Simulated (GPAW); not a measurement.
# A GW run on TiO2 (Rutile) in GPAW, with inputs changed

A base run on TiO2 (Rutile), then changed inputs.

Calculated with GPAW 26.7.0; LDA and many-body steps on it, plane waves.

## Step 1: Set-up

Symmetry: P4_2/mnm, No. 136, tetragonal system. Conventional cell: a = 4.592 Å, b = 4.592 Å, c = 2.957 Å, α = 90.00°, β = 90.00°, γ = 90.00°. Nearest to Ti lie 6 O at 1.95 to 1.98 Å. O has 3 Ti at 1.95 to 1.98 Å nearest. Farther neighbours and most contacts between anions are not listed.

As a file:

```cif
data_structure
_symmetry_space_group_name_H-M 'P4_2/mnm'
_symmetry_Int_Tables_number 136
_cell_length_a 4.5922
_cell_length_b 4.5922
_cell_length_c 2.9574
_cell_angle_alpha 90.000
_cell_angle_beta 90.000
_cell_angle_gamma 90.000
_cell_volume 62.37
loop_
_atom_site_label
_atom_site_type_symbol
_atom_site_symmetry_multiplicity
_atom_site_Wyckoff_symbol
_atom_site_fract_x
_atom_site_fract_y
_atom_site_fract_z
_atom_site_occupancy
Ti1 Ti 2 a 0.00000 0.00000 0.00000 1
O1 O 4 f 0.30496 0.30496 0.00000 1
```

The cell and positions come from the Crystallography Open Database and are kept as given unless a step says otherwise.

## Step 2: Base

This step: GPAW 26.7.0; G0W0 on LDA, plane waves, PAW.

Now the one-shot GW correction: screening in the RPA, then the self-energy of the levels asked for.

run.py reads:

```python
import json
import numpy as np
from gpaw.mpi import world
from gpaw.response.g0w0 import G0W0

gw = G0W0('full.gpw',
    filename='gw',
    kpts=[0],
    bands=(22, 26),
    ecut=65,
    nbands=74,
    integrate_gamma='WS',
    ppa=True)
gw.calculate()
res = {mode: {k: v for k, v in r.items() if k != 'sigma_eskwn'}
       for mode, r in gw.all_results.items()}

if world.rank == 0:
    with open('result.json', 'w') as f:
        json.dump(res, f, default=lambda x: x.tolist())
```

Launch:

```sh
mpirun -n 4 gpaw python run.py
```

Numbers of over 12 decimals in the logs are rounded to 6 here.

Output:

```text
Using integrator: PointIntegrator
FrequencyGridDescriptor(from 0.000+0.000j to 0.000+27.211j eV, 2 points)
Nonperiodic BCs:  [False False False]
Using integrator: PointIntegrator
FrequencyGridDescriptor(from 0.000+0.000j to 0.000+27.211j eV, 2 points)
Nonperiodic BCs:  [False False False]
  ___  _ _ _
 |   || | | |
 | | || | | |
 |__ ||_____|
 |___|

BZ k-points: Symmetries present (total): 8

  [... matrices ...]
16 k-points: 2 x 2 x 4 Monkhorst-Pack grid + [1/4,1/4,1/8]
9 k-points in the irreducible part of the Brillouin zone
       k-points in crystal coordinates                weights
   0:     0.00000000    0.00000000    0.00000000          1/16
   1:     0.00000000    0.00000000    0.25000000          2/16
   2:     0.00000000    0.00000000    0.50000000          1/16
   3:     0.50000000    0.00000000    0.00000000          2/16
   4:     0.50000000    0.00000000    0.25000000          4/16
   5:     0.50000000    0.00000000    0.50000000          2/16
   6:     0.50000000    0.50000000    0.00000000          1/16
   7:     0.50000000    0.50000000    0.25000000          2/16
   8:     0.50000000    0.50000000    0.50000000          1/16

Distributing spins, k-points and bands (1 x 1 x 4) over 4 processes
Number of blocks: 1

Quasi particle states:
k-points (IBZ indices): [0]
Band range: (22, 26)
  [... matrices ...]
Computational parameters:
Plane wave cut-off: 65 eV
Number of bands: 74
Coulomb cutoff: None
Broadening: 0.1 eV

fxc modes: GW
Kernel: RPA
Using Godby-Needs plasmon-pole approximation:
  Fitting energy: i*E0, E0 = 1.000 Hartree
Summing all q:

Calculating screened Coulomb potential
No Coulomb truncation
FrequencyGridDescriptor(from 0.000+0.000j to 0.000+27.211j eV, 2 points)
Removing empty qpoint cache files...

Calculating chi0 body with:
    Ground state adapter containing:
    Number of spins: 1
    Number of kpoints: 16
    Number of irreducible kpoints: 9
    Number of completely occupied states: 24
    Number of partially occupied states: 24
    Occupied states memory: 4.805419921875 M / cpu

    Linear response parametrization:
    q_c: [0.0, 0.0, 0.0]
    Number of frequency points: 2
    Planewave cutoff: 65.0
    Number of bands: 74
    Number of planewaves: 71
    Broadening (eta): 1e-06
    comm.size: 4
    kncomm.size: 4
    blockcomm.size: 1

    Memory estimate of potentially large arrays:
        chi0_wGG: 0.153839 M / cpu
Integrating chi0 body.

Symmetries of q_c:
    Direct symmetries (Uq -> q): 8
    Indirect symmetries (TUq -> q): 0
In total 8 allowed symmetries.

  [... matrices ...]
9 groups of equivalent kpoints. 43.75% reduction.

Integral kind: response function
Integrating chi0 head and wings.

Symmetries of q_c:
    Direct symmetries (Uq -> q): 8
    Indirect symmetries (TUq -> q): 0
In total 8 allowed symmetries.

  [... matrices ...]
9 groups of equivalent kpoints. 43.75% reduction.

Integral kind: response function wings

Calculating chi0 body with:
    Ground state adapter containing:
    Number of spins: 1
    Number of kpoints: 16
    Number of irreducible kpoints: 9
    Number of completely occupied states: 24
    Number of partially occupied states: 24
    Occupied states memory: 4.805419921875 M / cpu

    Linear response parametrization:
[... the further q-points ...]

Results:
f:      Occupation numbers
eps:     KS-eigenvalues [eV]
vxc:     KS vxc [eV]
exx:     Exact exchange [eV]
sigma:   Self-energies [eV]
dsigma:  Self-energy derivatives
Z:       Renormalization factors
qp:      QP-energies [eV]

k-point 0 (0): (0.000, 0.000, 0.000)                GW
band       f     eps     vxc     exx   sigma  dsigma       Z      qp
                                                                   GW
  22   1.000   4.837 -21.719 -26.149   5.026  -0.308   0.764   5.293
  23   1.000   5.283 -21.477 -25.967   5.094  -0.320   0.758   5.740
  24   0.000   7.106 -22.022 -13.274  -5.652  -0.307   0.765   9.475
  25   0.000   7.394 -21.601 -13.240  -5.431  -0.305   0.766   9.639
```

Elapsed: 12 s, on 4 MPI ranks of Arm Neoverse V2, shared host; peak memory 1.1 GiB.

Numbers from this step:

| Property | Result |
| --- | --- |
| G0W0 gap on the points computed | 3.735 eV |
| least direct G0W0 gap on the computed points | 3.735 eV |
| Z at the valence top | 0.7577 |
| Z at the conduction bottom | 0.7653 |
| starting gap on the mesh | 1.823 eV |
| k of the valence top | 0, 0, 0 |
| k of the conduction bottom | 0, 0, 0 |

The gap on the mesh goes from 1.82 eV to 3.74 eV, a correction of +1.91 eV.

## Step 3: Fewer bands

run.py: that of step 2 with these lines changed.

```diff
@@ -10,3 +10,3 @@
     ecut=65,
-    nbands=74,
+    nbands=34,
     integrate_gamma='WS',
```

Launch:

```sh
mpirun -n 4 gpaw python run.py
```

Output:

```text
Using integrator: PointIntegrator
FrequencyGridDescriptor(from 0.000+0.000j to 0.000+27.211j eV, 2 points)
Nonperiodic BCs:  [False False False]
Using integrator: PointIntegrator
FrequencyGridDescriptor(from 0.000+0.000j to 0.000+27.211j eV, 2 points)
Nonperiodic BCs:  [False False False]
  ___  _ _ _
 |   || | | |
 | | || | | |
 |__ ||_____|
 |___|

BZ k-points: Symmetries present (total): 8

  [... matrices ...]
16 k-points: 2 x 2 x 4 Monkhorst-Pack grid + [1/4,1/4,1/8]
9 k-points in the irreducible part of the Brillouin zone
       k-points in crystal coordinates                weights
   0:     0.00000000    0.00000000    0.00000000          1/16
   1:     0.00000000    0.00000000    0.25000000          2/16
   2:     0.00000000    0.00000000    0.50000000          1/16
[...]
7:     0.50000000    0.50000000    0.25000000          2/16
   8:     0.50000000    0.50000000    0.50000000          1/16

Distributing spins, k-points and bands (1 x 1 x 4) over 4 processes
Number of blocks: 1

Quasi particle states:
k-points (IBZ indices): [0]
Band range: (22, 26)
  [... matrices ...]
Computational parameters:
Plane wave cut-off: 65 eV
Number of bands: 34
Coulomb cutoff: None
Broadening: 0.1 eV

fxc modes: GW
Kernel: RPA
Using Godby-Needs plasmon-pole approximation:
  Fitting energy: i*E0, E0 = 1.000 Hartree
Summing all q:

Calculating screened Coulomb potential
No Coulomb truncation
FrequencyGridDescriptor(from 0.000+0.000j to 0.000+27.211j eV, 2 points)
Removing empty qpoint cache files...

Calculating chi0 body with:
    Ground state adapter containing:
    Number of spins: 1
    Number of kpoints: 16
    Number of irreducible kpoints: 9
    Number of completely occupied states: 24
    Number of partially occupied states: 24
    Occupied states memory: 4.805419921875 M / cpu

    Linear response parametrization:
    q_c: [0.0, 0.0, 0.0]
    Number of frequency points: 2
    Planewave cutoff: 65.0
    Number of bands: 34
    Number of planewaves: 71
    Broadening (eta): 1e-06
    comm.size: 4
    kncomm.size: 4
    blockcomm.size: 1

    Memory estimate of potentially large arrays:
        chi0_wGG: 0.153839 M / cpu
Integrating chi0 body.

Symmetries of q_c:
    Direct symmetries (Uq -> q): 8
    Indirect symmetries (TUq -> q): 0
In total 8 allowed symmetries.

  [... matrices ...]
9 groups of equivalent kpoints. 43.75% reduction.

Integral kind: response function
Integrating chi0 head and wings.

Symmetries of q_c:
    Direct symmetries (Uq -> q): 8
    Indirect symmetries (TUq -> q): 0
In total 8 allowed symmetries.

  [... matrices ...]
9 groups of equivalent kpoints. 43.75% reduction.

Integral kind: response function wings

Calculating chi0 body with:
    Ground state adapter containing:
    Number of spins: 1
    Number of kpoints: 16
    Number of irreducible kpoints: 9
    Number of completely occupied states: 24
    Number of partially occupied states: 24
    Occupied states memory: 4.805419921875 M / cpu

    Linear response parametrization:
[... the further q-points ...]

Results:
f:      Occupation numbers
eps:     KS-eigenvalues [eV]
vxc:     KS vxc [eV]
exx:     Exact exchange [eV]
sigma:   Self-energies [eV]
dsigma:  Self-energy derivatives
Z:       Renormalization factors
qp:      QP-energies [eV]

k-point 0 (0): (0.000, 0.000, 0.000)                GW
band       f     eps     vxc     exx   sigma  dsigma       Z      qp
                                                                   GW
  22   1.000   4.837 -21.719 -26.149   5.259  -0.396   0.716   5.431
  23   1.000   5.283 -21.477 -25.967   5.392  -0.412   0.708   5.921
  24   0.000   7.106 -22.022 -13.274  -4.935  -0.397   0.716   9.834
  25   0.000   7.394 -21.601 -13.240  -4.666  -0.395   0.717  10.044
```

Elapsed: 5.9 s, on 4 MPI ranks; peak memory 1 GiB; 23 s of CPU time.

Numbers from this step:

* G0W0 gap on the points computed: 3.913 eV
* least direct G0W0 gap on the computed points: 3.913 eV
* Z at the valence top: 0.7080
* Z at the conduction bottom: 0.7157
* starting gap on the mesh: 1.823 eV
* k of the valence top: 0, 0, 0
* k of the conduction bottom: 0, 0, 0

## Step 4: Fit frequency of the plasmon pole

run.py: that of step 3 with these lines changed.

```diff
@@ -10,5 +10,6 @@
     ecut=65,
-    nbands=34,
+    nbands=74,
     integrate_gamma='WS',
-    ppa=True)
+    ppa=True,
+    E0=15.0)
 gw.calculate()
```

Launch:

```sh
mpirun -n 4 gpaw python run.py
```

Output:

```text
Using integrator: PointIntegrator
FrequencyGridDescriptor(from 0.000+0.000j to 0.000+15.000j eV, 2 points)
Nonperiodic BCs:  [False False False]
Using integrator: PointIntegrator
FrequencyGridDescriptor(from 0.000+0.000j to 0.000+15.000j eV, 2 points)
Nonperiodic BCs:  [False False False]
  ___  _ _ _
 |   || | | |
 | | || | | |
 |__ ||_____|
 |___|

BZ k-points: Symmetries present (total): 8

  [... matrices ...]
16 k-points: 2 x 2 x 4 Monkhorst-Pack grid + [1/4,1/4,1/8]
9 k-points in the irreducible part of the Brillouin zone
[...]
Results:
f:      Occupation numbers
eps:     KS-eigenvalues [eV]
vxc:     KS vxc [eV]
exx:     Exact exchange [eV]
sigma:   Self-energies [eV]
dsigma:  Self-energy derivatives
Z:       Renormalization factors
qp:      QP-energies [eV]

k-point 0 (0): (0.000, 0.000, 0.000)                GW
band       f     eps     vxc     exx   sigma  dsigma       Z      qp
                                                                   GW
  22   1.000   4.837 -21.719 -26.149   5.027  -0.349   0.741   5.280
  23   1.000   5.283 -21.477 -25.967   5.096  -0.359   0.736   5.728
  24   0.000   7.106 -22.022 -13.274  -5.656  -0.352   0.740   9.393
  25   0.000   7.394 -21.601 -13.240  -5.436  -0.351   0.740   9.559
```

Run time: 12 s. Hardware: 4 MPI ranks; peak memory 1.1 GiB.

Numbers from this step:

```yaml
g0w0_gap_on_the_points_computed: 3.665 eV
least_direct_g0w0_gap_on_the_computed_points: 3.665 eV
starting_gap_on_the_mesh: 1.823 eV
k_of_the_valence_top: 0, 0, 0
k_of_the_conduction_bottom: 0, 0, 0
```

Against G0W0 in GPAW (2×2×4 mesh, 74 bands, screening to 65 eV, Godby-Needs plasmon pole), the gap moves by −0.070 eV.

## Step 5: Low response cutoff

run.py: that of step 4 with these lines changed.

```diff
@@ -9,7 +9,6 @@
     bands=(22, 26),
-    ecut=65,
+    ecut=10,
     nbands=74,
     integrate_gamma='WS',
-    ppa=True,
-    E0=15.0)
+    ppa=True)
 gw.calculate()
```

Launch:

```sh
mpirun -n 4 gpaw python run.py
```

Output:

```text
Using integrator: PointIntegrator
FrequencyGridDescriptor(from 0.000+0.000j to 0.000+27.211j eV, 2 points)
Nonperiodic BCs:  [False False False]
Using integrator: PointIntegrator
FrequencyGridDescriptor(from 0.000+0.000j to 0.000+27.211j eV, 2 points)
Nonperiodic BCs:  [False False False]
  ___  _ _ _
 |   || | | |
 | | || | | |
 |__ ||_____|
 |___|

BZ k-points: Symmetries present (total): 8

  [... matrices ...]
16 k-points: 2 x 2 x 4 Monkhorst-Pack grid + [1/4,1/4,1/8]
9 k-points in the irreducible part of the Brillouin zone
       k-points in crystal coordinates                weights
   0:     0.00000000    0.00000000    0.00000000          1/16
   1:     0.00000000    0.00000000    0.25000000          2/16
   2:     0.00000000    0.00000000    0.50000000          1/16
[...]
7:     0.50000000    0.50000000    0.25000000          2/16
   8:     0.50000000    0.50000000    0.50000000          1/16

Distributing spins, k-points and bands (1 x 1 x 4) over 4 processes
Number of blocks: 1

Quasi particle states:
k-points (IBZ indices): [0]
Band range: (22, 26)
  [... matrices ...]
Computational parameters:
Plane wave cut-off: 10 eV
Number of bands: 74
Coulomb cutoff: None
Broadening: 0.1 eV

fxc modes: GW
Kernel: RPA
Using Godby-Needs plasmon-pole approximation:
  Fitting energy: i*E0, E0 = 1.000 Hartree
Summing all q:

Calculating screened Coulomb potential
No Coulomb truncation
FrequencyGridDescriptor(from 0.000+0.000j to 0.000+27.211j eV, 2 points)
Removing empty qpoint cache files...

Calculating chi0 body with:
    Ground state adapter containing:
    Number of spins: 1
    Number of kpoints: 16
    Number of irreducible kpoints: 9
    Number of completely occupied states: 24
    Number of partially occupied states: 24
    Occupied states memory: 4.805419921875 M / cpu

    Linear response parametrization:
    q_c: [0.0, 0.0, 0.0]
    Number of frequency points: 2
    Planewave cutoff: 10.0
    Number of bands: 74
    Number of planewaves: 5
    Broadening (eta): 1e-06
    comm.size: 4
    kncomm.size: 4
    blockcomm.size: 1

    Memory estimate of potentially large arrays:
        chi0_wGG: 0.000762939 M / cpu
Integrating chi0 body.

Symmetries of q_c:
    Direct symmetries (Uq -> q): 8
    Indirect symmetries (TUq -> q): 0
In total 8 allowed symmetries.

  [... matrices ...]
9 groups of equivalent kpoints. 43.75% reduction.

Integral kind: response function
Integrating chi0 head and wings.

Symmetries of q_c:
    Direct symmetries (Uq -> q): 8
    Indirect symmetries (TUq -> q): 0
In total 8 allowed symmetries.

  [... matrices ...]
9 groups of equivalent kpoints. 43.75% reduction.

Integral kind: response function wings

Calculating chi0 body with:
    Ground state adapter containing:
    Number of spins: 1
    Number of kpoints: 16
    Number of irreducible kpoints: 9
    Number of completely occupied states: 24
    Number of partially occupied states: 24
    Occupied states memory: 4.805419921875 M / cpu

    Linear response parametrization:
[... the further q-points ...]

Results:
f:      Occupation numbers
eps:     KS-eigenvalues [eV]
vxc:     KS vxc [eV]
exx:     Exact exchange [eV]
sigma:   Self-energies [eV]
dsigma:  Self-energy derivatives
Z:       Renormalization factors
qp:      QP-energies [eV]

k-point 0 (0): (0.000, 0.000, 0.000)                GW
band       f     eps     vxc     exx   sigma  dsigma       Z      qp
                                                                   GW
  22   1.000   4.837 -21.719 -26.149   3.629  -0.203   0.831   4.172
  23   1.000   5.283 -21.477 -25.967   3.871  -0.209   0.827   4.770
  24   0.000   7.106 -22.022 -13.274  -4.151  -0.216   0.822  10.886
  25   0.000   7.394 -21.601 -13.240  -4.229  -0.218   0.821  10.788
```

Run time: 11 s. Hardware: 4 MPI ranks; peak memory 1 GiB; 45 s of CPU time.

This step gave:

```yaml
g0w0_gap_on_the_points_computed: 6.018 eV
least_direct_g0w0_gap_on_the_computed_points: 6.018 eV
z_at_the_valence_top: 0.8268
z_at_the_conduction_bottom: 0.8213
starting_gap_on_the_mesh: 1.823 eV
k_of_the_valence_top: 0, 0, 0
k_of_the_conduction_bottom: 0, 0, 0
```

[end of part 1 of 2]

[Paths, hosts, dates, memory and timing lines, banners, echoed tables and standing remarks are left out of the program output.]

[Logs are printed without paths, hosts, clocks, repeated set-up lines and the standing remarks that a program may print on its own settings, such as how far it seeks lower states.]

[Runs of the session that timed out or met a known fault of the program may be left out.]

[Hosts, paths, dates, database ids (printed as entryN), source tags and the programs' standing remarks are cut or masked in the printed files.]
